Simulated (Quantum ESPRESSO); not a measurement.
# Tuning a hybrid functional on ZnSe (Stilleite), part 2 of 3

How does the gap of ZnSe (Stilleite) depend on the share of exact exchange in a hybrid functional?

Quantum ESPRESSO 7.5; DFT PBE, scalar-relativistic, plane waves, PseudoDojo norm-conserving pseudopotentials, table sr-pbe-0.4.1-standard (the session's first sound run).

So far, gap on the ground-state mesh (eV): step 2 (ground state) 1.29.

### Step 3. Hybrid run, α = 0.01

A share α of the semilocal exchange (in the screened form, of its short-range part) is replaced by exact exchange; cell, mesh and files are the same in all hybrid runs, which are listed by α.

This step: DFT PBE0-type hybrid, scalar-relativistic, plane waves, PseudoDojo norm-conserving pseudopotentials, table sr-pbe-0.4.1-standard (Quantum ESPRESSO 7.5).

Contents of scf.in:

```
&control
   calculation = 'scf'
   prefix = 'x'
   outdir = './tmp'
   pseudo_dir = './pseudo'
   tprnfor = .false.
   tstress = .false.
/
&system
   ibrav = 0
   nat = 2
   ntyp = 2
   ecutwfc = 86.0
   input_dft = 'pbe0'
   occupations = 'fixed'
   nbnd = 20
   nqx1 = 4
   nqx2 = 4
   nqx3 = 4
   ecutfock = 129
   exx_fraction = 0.01
/
&electrons
   conv_thr = 1.0d-08
   mixing_beta = 0.7
   electron_maxstep = 100
/
ATOMIC_SPECIES
 Zn     65.3800  Zn.upf
 Se     78.9710  Se.upf
CELL_PARAMETERS angstrom
     0.000000000    2.833800000    2.833800000
     2.833800000    0.000000000    2.833800000
     2.833800000    2.833800000    0.000000000
ATOMIC_POSITIONS crystal
 Zn     0.000000000   0.000000000   0.000000000
 Se     0.750000000   0.750000000   0.750000000
K_POINTS automatic
 4 4 4 0 0 0
```

Command:

```
$ OMP_NUM_THREADS=1 mpirun -n 4 pw.x -nk 4 -in scf.in > scf.out
```

What it wrote:

```text
[banner, memory and clock lines left out]
Program PWSCF v.7.5

     IMPORTANT: XC functional enforced from input :
     Exchange-correlation= PBE0
                           (   6   4   8   4   0   0   0)
     EXX-fraction              =        0.25
     Any further DFT definition will be discarded
     Please, verify this is what you really want

     EXX fraction changed:   0.01
     Message from routine setup :
     BEWARE: nonlinear core correction is not consistent with hybrid XC
     Message from routine setup:
     using ibrav=0 with symmetry is DISCOURAGED, use correct ibrav instead

     EXX: q-point mesh:     4    4    4
     EXX: setup a grid of 64 q-points centered on each k-point
     (k+q)-points:
   0.0000000   0.0000000   0.0000000         1    1
   0.1767767   0.1767767  -0.1767767         2    1
  -0.3535534  -0.3535534   0.3535534         3    1
  -0.1767767  -0.1767767   0.1767767         2   -1
   0.1767767  -0.1767767   0.1767767         2    4
   0.3535534   0.0000000   0.0000000         4    1
  -0.1767767  -0.5303301   0.5303301         5    1
   0.0000000  -0.3535534   0.3535534         6    1
  -0.3535534   0.3535534  -0.3535534         3    4
  -0.1767767   0.5303301  -0.5303301         5    4
  -0.7071068   0.0000000   0.0000000         7    1
   0.1767767  -0.5303301   0.5303301         5   -4
  -0.1767767   0.1767767  -0.1767767         2   -4
   0.0000000   0.3535534  -0.3535534         6   -1
   0.1767767   0.5303301  -0.5303301         5   -1
  -0.3535534   0.0000000   0.0000000         4   -1
[...]
0.5303301  -0.5303301   0.1767767         5   -9
   0.7071068  -0.3535534   0.0000000         8   -1
   0.1767767   0.5303301   0.5303301         5    2
  -0.3535534   0.0000000  -0.3535534         6    6
   0.0000000   0.0000000  -0.3535534         4   -9
  -0.5303301  -0.5303301   0.1767767         5   12
  -0.3535534  -0.3535534   0.0000000         6  -11
  -0.1767767  -0.1767767  -0.1767767         2    2

     G-vector sticks info

     bravais-lattice index     =            0
     lattice parameter (alat)  =       7.5733  a.u.
     unit-cell volume          =     307.1384 (a.u.)^3
     number of atoms/cell      =            2
     number of atomic types    =            2
     number of electrons       =        36.00
     number of Kohn-Sham states=           20
     kinetic-energy cutoff     =      86.0000  Ry
     charge density cutoff     =     344.0000  Ry
     cutoff for Fock operator  =     129.0000  Ry
     scf convergence threshold =      1.0E-08
     mixing beta               =       0.7000
     number of iterations used =            8  plain     mixing
     Exchange-correlation= PBE0
                           (   6   4   8   4   0   0   0)
     EXX-fraction              =        0.01

     celldm(1)=   7.573263  celldm(2)=   0.000000  celldm(3)=   0.000000
     celldm(4)=   0.000000  celldm(5)=   0.000000  celldm(6)=   0.000000

     crystal axes: (cart. coord. in units of alat)
               a(1) = (   0.000000   0.707107   0.707107 )
               a(2) = (   0.707107   0.000000   0.707107 )
               a(3) = (   0.707107   0.707107   0.000000 )

     reciprocal axes: (cart. coord. in units 2 pi/alat)
               b(1) = ( -0.707107  0.707107  0.707107 )
               b(2) = (  0.707107 -0.707107  0.707107 )
               b(3) = (  0.707107  0.707107 -0.707107 )

     PseudoPot. # 1 for Zn read from file:
     ./pseudo/Zn.upf
     Pseudo is Norm-conserving + core correction, Zval = 20.0
     Using radial grid of 1326 points,  6 beta functions with:
                l(1) =   0
                l(2) =   0
                l(3) =   1
                l(4) =   1
                l(5) =   2
                l(6) =   2

     PseudoPot. # 2 for Se read from file:
     ./pseudo/Se.upf
     Pseudo is Norm-conserving + core correction, Zval = 16.0
     Using radial grid of 1214 points,  6 beta functions with:
                l(1) =   0
                l(2) =   0
                l(3) =   1
                l(4) =   1
                l(5) =   2
                l(6) =   2

     atomic species   valence    mass     pseudopotential
     Zn               20.00    65.38000     Zn( 1.00)
     Se               16.00    78.97100     Se( 1.00)

     24 Sym. Ops. (no inversion) found

   Cartesian axes

     site n.     atom                  positions (alat units)
         1        Zn     tau(   1) = (   0.0000000   0.0000000   0.0000000  )
         2        Se     tau(   2) = (   1.0606602   1.0606602   1.0606602  )

     number of k points=     8
                       cart. coord. in units 2pi/alat
        k(    1) = (   0.0000000   0.0000000   0.0000000), wk =   0.0312500
        k(    2) = (   0.1767767   0.1767767  -0.1767767), wk =   0.2500000
        k(    3) = (  -0.3535534  -0.3535534   0.3535534), wk =   0.1250000
        k(    4) = (   0.3535534   0.0000000   0.0000000), wk =   0.1875000
        k(    5) = (  -0.1767767  -0.5303301   0.5303301), wk =   0.7500000
        k(    6) = (   0.0000000  -0.3535534   0.3535534), wk =   0.3750000
        k(    7) = (  -0.7071068   0.0000000   0.0000000), wk =   0.0937500
        k(    8) = (  -0.7071068   0.3535534   0.0000000), wk =   0.1875000

     Dense  grid:    33079 G-vectors     FFT dimensions: (  45,  45,  45)

     EXX: ACE will be initialized later

     Initial potential from superposition of free atoms

     starting charge      35.9998, renormalised to      36.0000
     Starting wfcs are   19 randomized atomic wfcs +    1 random wfcs

     per-process dynamical memory:    29.2 Mb

     Self-consistent Calculation

     iteration #  1     ecut=    86.00 Ry     beta= 0.70
     Davidson diagonalization with overlap
     ethr =  1.00E-02,  avg # of iterations =  4.2

     Threshold (ethr) on eigenvalues was too large:
     Diagonalizing with lowered threshold

     Davidson diagonalization with overlap
     ethr =  2.04E-04,  avg # of iterations =  3.2

     total energy              =    -660.62869566 Ry
     estimated scf accuracy    <       0.07139504 Ry

     iteration #  2     ecut=    86.00 Ry     beta= 0.70
     Davidson diagonalization with overlap
     ethr =  1.98E-04,  avg # of iterations =  2.1

     total energy              =    -660.64834907 Ry
     estimated scf accuracy    <       0.02995735 Ry

     iteration #  3     ecut=    86.00 Ry     beta= 0.70
     Davidson diagonalization with overlap
     ethr =  8.32E-05,  avg # of iterations =  2.0

     total energy              =    -660.65504690 Ry
     estimated scf accuracy    <       0.00044762 Ry

     iteration #  4     ecut=    86.00 Ry     beta= 0.70
[...]
End of self-consistent calculation

          k = 0.0000 0.0000 0.0000 (  4111 PWs)   bands (ev):

  -116.8598 -71.0198 -71.0198 -71.0198 -38.4691 -38.4691 -38.4691 -38.4643
   -38.4643  -4.8419   1.8443   1.8443   1.8443   2.2093   2.2093   8.4125
     8.4125   8.4125   9.6899  14.2076

          k = 0.1768 0.1768-0.1768 (  4140 PWs)   bands (ev):

  -116.8598 -71.0199 -71.0198 -71.0198 -38.4691 -38.4690 -38.4690 -38.4642
   -38.4642  -4.4789   1.8947   1.8947   1.9074   2.2096   2.2096   5.3602
     7.9353   7.9353  11.1498  14.9729

          k =-0.3536-0.3536 0.3536 (  4140 PWs)   bands (ev):

  -116.8598 -71.0199 -71.0198 -71.0198 -38.4691 -38.4689 -38.4689 -38.4642
   -38.4642  -4.0506   1.9311   1.9311   2.2282   2.2282   2.3708   3.1802
     7.5440   7.5440  10.9448  14.7875

          k = 0.3536 0.0000 0.0000 (  4088 PWs)   bands (ev):

  -116.8598 -71.0199 -71.0199 -71.0199 -38.4692 -38.4689 -38.4689 -38.4643
   -38.4642  -4.3569   1.8349   1.9547   1.9547   2.1845   2.2335   5.5262
     7.1617   7.1617  12.3267  12.4335

          k =-0.1768-0.5303 0.5303 (  4143 PWs)   bands (ev):

  -116.8598 -71.0199 -71.0199 -71.0199 -38.4691 -38.4689 -38.4689 -38.4643
   -38.4641  -3.9250   1.9277   2.0128   2.1106   2.2368   2.3534   3.8064
     5.9673   6.8212  12.1553  14.0012

          k = 0.0000-0.3536 0.3536 (  4147 PWs)   bands (ev):

  -116.8598 -71.0199 -71.0199 -71.0198 -38.4690 -38.4690 -38.4689 -38.4642
   -38.4642  -4.0700   1.9430   1.9606   2.0988   2.1979   2.2604   4.2622
     5.8707   7.5020  12.5449  14.7858

          k =-0.7071 0.0000 0.0000 (  4136 PWs)   bands (ev):

  -116.8598 -71.0199 -71.0199 -71.0199 -38.4693 -38.4688 -38.4688 -38.4643
   -38.4641  -3.7816   1.8763   2.0961   2.0961   2.2576   2.3915   3.6487
     6.2260   6.2260  11.3872  11.8661

          k =-0.7071 0.3536 0.0000 (  4156 PWs)   bands (ev):

  -116.8598 -71.0199 -71.0199 -71.0199 -38.4691 -38.4690 -38.4688 -38.4643
   -38.4641  -3.7766   1.9607   2.0501   2.1778   2.1812   2.5122   3.7193
     5.6474   5.7484  13.8869  13.9579

     highest occupied, lowest unoccupied level (ev):     8.4125    9.6899

!    total energy              =    -660.65512606 Ry
     estimated scf accuracy    <          4.6E-09 Ry

     convergence has been achieved in   7 iterations

     Using ACE for calculation of exact exchange

     EXX grid:     7631 G-vectors     FFT dimensions: (  27,  27,  27)
     ACE projected onto    20 (nbndproj) and applied to    20 (nbnd) bands

     EXX: now go back to refine exchange calculation

     per-process dynamical memory:   446.5 Mb

     Self-consistent Calculation

     iteration #  1     ecut=    86.00 Ry     beta= 0.70
     Davidson diagonalization with overlap
     ethr =  4.37E-10,  avg # of iterations =  6.5

     total energy              =    -660.30961899 Ry
     estimated scf accuracy    <       0.00001605 Ry

     iteration #  2     ecut=    86.00 Ry     beta= 0.70
     Davidson diagonalization with overlap
     ethr =  4.46E-08,  avg # of iterations =  2.0

     total energy              =    -660.30962037 Ry
     estimated scf accuracy    <       0.00000021 Ry

     iteration #  3     ecut=    86.00 Ry     beta= 0.70
     Davidson diagonalization with overlap
     ethr =  5.77E-10,  avg # of iterations =  3.4

     total energy              =    -660.30962044 Ry
     estimated scf accuracy    <       0.00000001 Ry

     iteration #  4     ecut=    86.00 Ry     beta= 0.70
     Davidson diagonalization with overlap
     ethr =  3.19E-11,  avg # of iterations =  2.0

     End of self-consistent calculation

          k = 0.0000 0.0000 0.0000 (  4111 PWs)   bands (ev):

[...]
8.3677   8.3677   9.7161  14.2448

          k = 0.1768 0.1768-0.1768 (  4140 PWs)   bands (ev):

[...]
7.8895   7.8895  11.1787  15.0055

          k =-0.3536-0.3536 0.3536 (  4140 PWs)   bands (ev):

[...]
7.4973   7.4973  10.9743  14.8237

          k = 0.3536 0.0000 0.0000 (  4088 PWs)   bands (ev):

[...]
7.1142   7.1142  12.3592  12.4596

          k =-0.1768-0.5303 0.5303 (  4143 PWs)   bands (ev):

[...]
5.9166   6.7727  12.1841  14.0343

          k = 0.0000-0.3536 0.3536 (  4147 PWs)   bands (ev):

[...]
5.8196   7.4552  12.5781  14.8177

          k =-0.7071 0.0000 0.0000 (  4136 PWs)   bands (ev):

[...]
6.1760   6.1760  11.4098  11.8957

          k =-0.7071 0.3536 0.0000 (  4156 PWs)   bands (ev):

[...]
5.5928   5.6988  13.9123  13.9965

     highest occupied, lowest unoccupied level (ev):     8.3677    9.7161

!    total energy              =    -660.30962044 Ry
     estimated scf accuracy    <          1.0E-09 Ry

     convergence has been achieved in   4 iterations

     Using ACE for calculation of exact exchange
     ACE projected onto    20 (nbndproj) and applied to    20 (nbnd) bands

     total energy              =    -660.30962064 Ry
     Harris-Foulkes estimate   =    -660.30962064 Ry
     est. exchange err (dexx)  =       0.00000020 Ry
     - averaged Fock potential =       1.08047842 Ry
     + Fock energy (ACE)       =      -0.54026046 Ry

     EXX: now go back to refine exchange calculation

     per-process dynamical memory:   435.7 Mb

     Self-consistent Calculation

     iteration #  1     ecut=    86.00 Ry     beta= 0.70
     Davidson diagonalization with overlap
     ethr =  3.19E-11,  avg # of iterations =  2.0

     Threshold (ethr) on eigenvalues was too large:
     Diagonalizing with lowered threshold

     Davidson diagonalization with overlap
     ethr =  7.76E-13,  avg # of iterations =  2.4

     End of self-consistent calculation

          k = 0.0000 0.0000 0.0000 (  4111 PWs)   bands (ev):

[...]
8.3677   8.3677   9.7163  14.2449

          k = 0.1768 0.1768-0.1768 (  4140 PWs)   bands (ev):

[...]
7.8895   7.8895  11.1788  15.0054

          k =-0.3536-0.3536 0.3536 (  4140 PWs)   bands (ev):

[...]
7.4973   7.4973  10.9744  14.8238

          k = 0.3536 0.0000 0.0000 (  4088 PWs)   bands (ev):

[...]
7.1142   7.1142  12.3593  12.4596

          k =-0.1768-0.5303 0.5303 (  4143 PWs)   bands (ev):

  -117.1394 -71.2474 -71.2474 -71.2473 -38.5052 -38.5050 -38.5049 -38.5001
   -38.5000  -4.0117   1.8232   1.9062   2.0045   2.1288   2.2480   3.7468
     5.9167   6.7727  12.1842  14.0344

          k = 0.0000-0.3536 0.3536 (  4147 PWs)   bands (ev):

  -117.1394 -71.2474 -71.2473 -71.2473 -38.5051 -38.5050 -38.5050 -38.5002
   -38.5001  -4.1573   1.8370   1.8541   1.9956   2.0903   2.1538   4.2037
     5.8197   7.4553  12.5782  14.8178

          k =-0.7071 0.0000 0.0000 (  4136 PWs)   bands (ev):

  -117.1395 -71.2474 -71.2474 -71.2474 -38.5052 -38.5047 -38.5047 -38.5001
   -38.4999  -3.8674   1.7754   1.9890   1.9890   2.1495   2.2856   3.5856
     6.1760   6.1760  11.4099  11.8958

          k =-0.7071 0.3536 0.0000 (  4156 PWs)   bands (ev):

  -117.1394 -71.2474 -71.2474 -71.2473 -38.5051 -38.5051 -38.5048 -38.5001
   -38.5001  -3.8629   1.8558   1.9427   2.0714   2.0734   2.4059   3.6636
     5.5928   5.6989  13.9124  13.9966

     highest occupied, lowest unoccupied level (ev):     8.3677    9.7163

!    total energy              =    -660.30962064 Ry
     estimated scf accuracy    <          3.2E-10 Ry

     convergence has been achieved in   1 iterations

     Using ACE for calculation of exact exchange
     ACE projected onto    20 (nbndproj) and applied to    20 (nbnd) bands
     BEWARE: negative dexx:  -0.979E-12

!!   total energy              =    -660.30962064 Ry
     Harris-Foulkes estimate   =    -660.30962064 Ry
     est. exchange err (dexx)  =          9.8E-13 Ry
     - averaged Fock potential =       1.08052108 Ry
     + Fock energy (ACE)       =      -0.54026062 Ry

     EXX self-consistency reached

     XML data file, charge density, pseudopotentials, collected wavefunctions
```

Wall time 59 s (4 MPI ranks of AMD EPYC 9R14 (Zen 4), shared host); peak memory 0.46 GiB.

This step gave:

| Item | Value |
| --- | --- |
| free energy | -8983.9701 eV |
| energy per atom | -4491.9850 eV |
| gap on the mesh of this run | 1.349 eV |

At α = 0.01 the gap is 1.349 eV.

### Step 4. Hybrid run, α = 0.05

Against step 3, at the same geometry, the exact exchange changes.

scf.in: that of step 3 with these lines changed.

```diff
@@ -20,3 +20,3 @@
    ecutfock = 129
-   exx_fraction = 0.01
+   exx_fraction = 0.05
 /
```

What it wrote:

```text
[banner, memory and clock lines left out]
Program PWSCF v.7.5

     IMPORTANT: XC functional enforced from input :
     Exchange-correlation= PBE0
                           (   6   4   8   4   0   0   0)
     EXX-fraction              =        0.25
     Any further DFT definition will be discarded
     Please, verify this is what you really want

     EXX fraction changed:   0.05
     Message from routine setup :
     BEWARE: nonlinear core correction is not consistent with hybrid XC
[...]
estimated scf accuracy    <          2.7E-09 Ry

     convergence has been achieved in   1 iterations

     Using ACE for calculation of exact exchange
     ACE projected onto    20 (nbndproj) and applied to    20 (nbnd) bands

!!   total energy              =    -658.92837706 Ry
     Harris-Foulkes estimate   =    -658.92837707 Ry
     est. exchange err (dexx)  =          2.0E-10 Ry
     - averaged Fock potential =       5.40432834 Ry
     + Fock energy (ACE)       =      -2.70216826 Ry

     EXX self-consistency reached

     XML data file, charge density, pseudopotentials, collected wavefunctions
```

It took 78 s on 4 MPI ranks; peak memory 0.46 GiB.

At α = 0.05 the gap is 1.636 eV, +288 meV from α = 0.01.

### Step 5. Hybrid run, α = 0.1

Against step 4, at the same geometry, the exact exchange changes.

scf.in: that of step 4 with these lines changed.

```diff
@@ -20,3 +20,3 @@
    ecutfock = 129
-   exx_fraction = 0.05
+   exx_fraction = 0.1
 /
```

What it wrote:

```text
[banner, memory and clock lines left out]
Program PWSCF v.7.5

     IMPORTANT: XC functional enforced from input :
     Exchange-correlation= PBE0
                           (   6   4   8   4   0   0   0)
     EXX-fraction              =        0.25
     Any further DFT definition will be discarded
     Please, verify this is what you really want

     EXX fraction changed:   0.10
     Message from routine setup :
     BEWARE: nonlinear core correction is not consistent with hybrid XC
[...]
estimated scf accuracy    <          8.5E-09 Ry

     convergence has been achieved in   2 iterations

     Using ACE for calculation of exact exchange
     ACE projected onto    20 (nbndproj) and applied to    20 (nbnd) bands

!!   total energy              =    -657.20357230 Ry
     Harris-Foulkes estimate   =    -657.20357231 Ry
     est. exchange err (dexx)  =          8.2E-09 Ry
     - averaged Fock potential =      10.81288486 Ry
     + Fock energy (ACE)       =      -5.40646065 Ry

     EXX self-consistency reached

     XML data file, charge density, pseudopotentials, collected wavefunctions
```

The job ended after 77 s (4 MPI ranks; peak memory 0.46 GiB; 5.1 min of CPU time).

At α = 0.1 the gap is 2.003 eV, +367 meV from α = 0.05.

### Step 6. Hybrid run, α = 0.15

The geometry of step 5 again, with the exact exchange changed.

scf.in: that of step 5 with these lines changed.

```diff
@@ -20,3 +20,3 @@
    ecutfock = 129
-   exx_fraction = 0.1
+   exx_fraction = 0.15
 /
```

What it wrote:

```text
[banner, memory and clock lines left out]
Program PWSCF v.7.5

     IMPORTANT: XC functional enforced from input :
     Exchange-correlation= PBE0
                           (   6   4   8   4   0   0   0)
     EXX-fraction              =        0.25
     Any further DFT definition will be discarded
     Please, verify this is what you really want

     EXX fraction changed:   0.15
     Message from routine setup :
     BEWARE: nonlinear core correction is not consistent with hybrid XC
[...]
estimated scf accuracy    <          1.0E-09 Ry

     convergence has been achieved in   2 iterations

     Using ACE for calculation of exact exchange
     ACE projected onto    20 (nbndproj) and applied to    20 (nbnd) bands

!!   total energy              =    -655.48071073 Ry
     Harris-Foulkes estimate   =    -655.48071073 Ry
     est. exchange err (dexx)  =          2.6E-09 Ry
     - averaged Fock potential =      16.22571139 Ry
     + Fock energy (ACE)       =      -8.11286801 Ry

     EXX self-consistency reached

     XML data file, charge density, pseudopotentials, collected wavefunctions
```

It took 98 s on 4 MPI ranks; peak memory 0.46 GiB; 6.5 min of CPU time.

At α = 0.15 the gap is 2.378 eV, +375 meV from α = 0.1.

[end of part 2 of 3]

[Launcher and loader lines and one remark on files are left out of these logs.]

[Logs are printed without paths, hosts, clocks, repeated set-up lines and the standing remarks that a program may print on its own settings, such as how far it seeks lower states.]

[Hosts, paths, dates, database ids (printed as entryN), source tags and the programs' standing remarks are cut or masked in the printed files.]
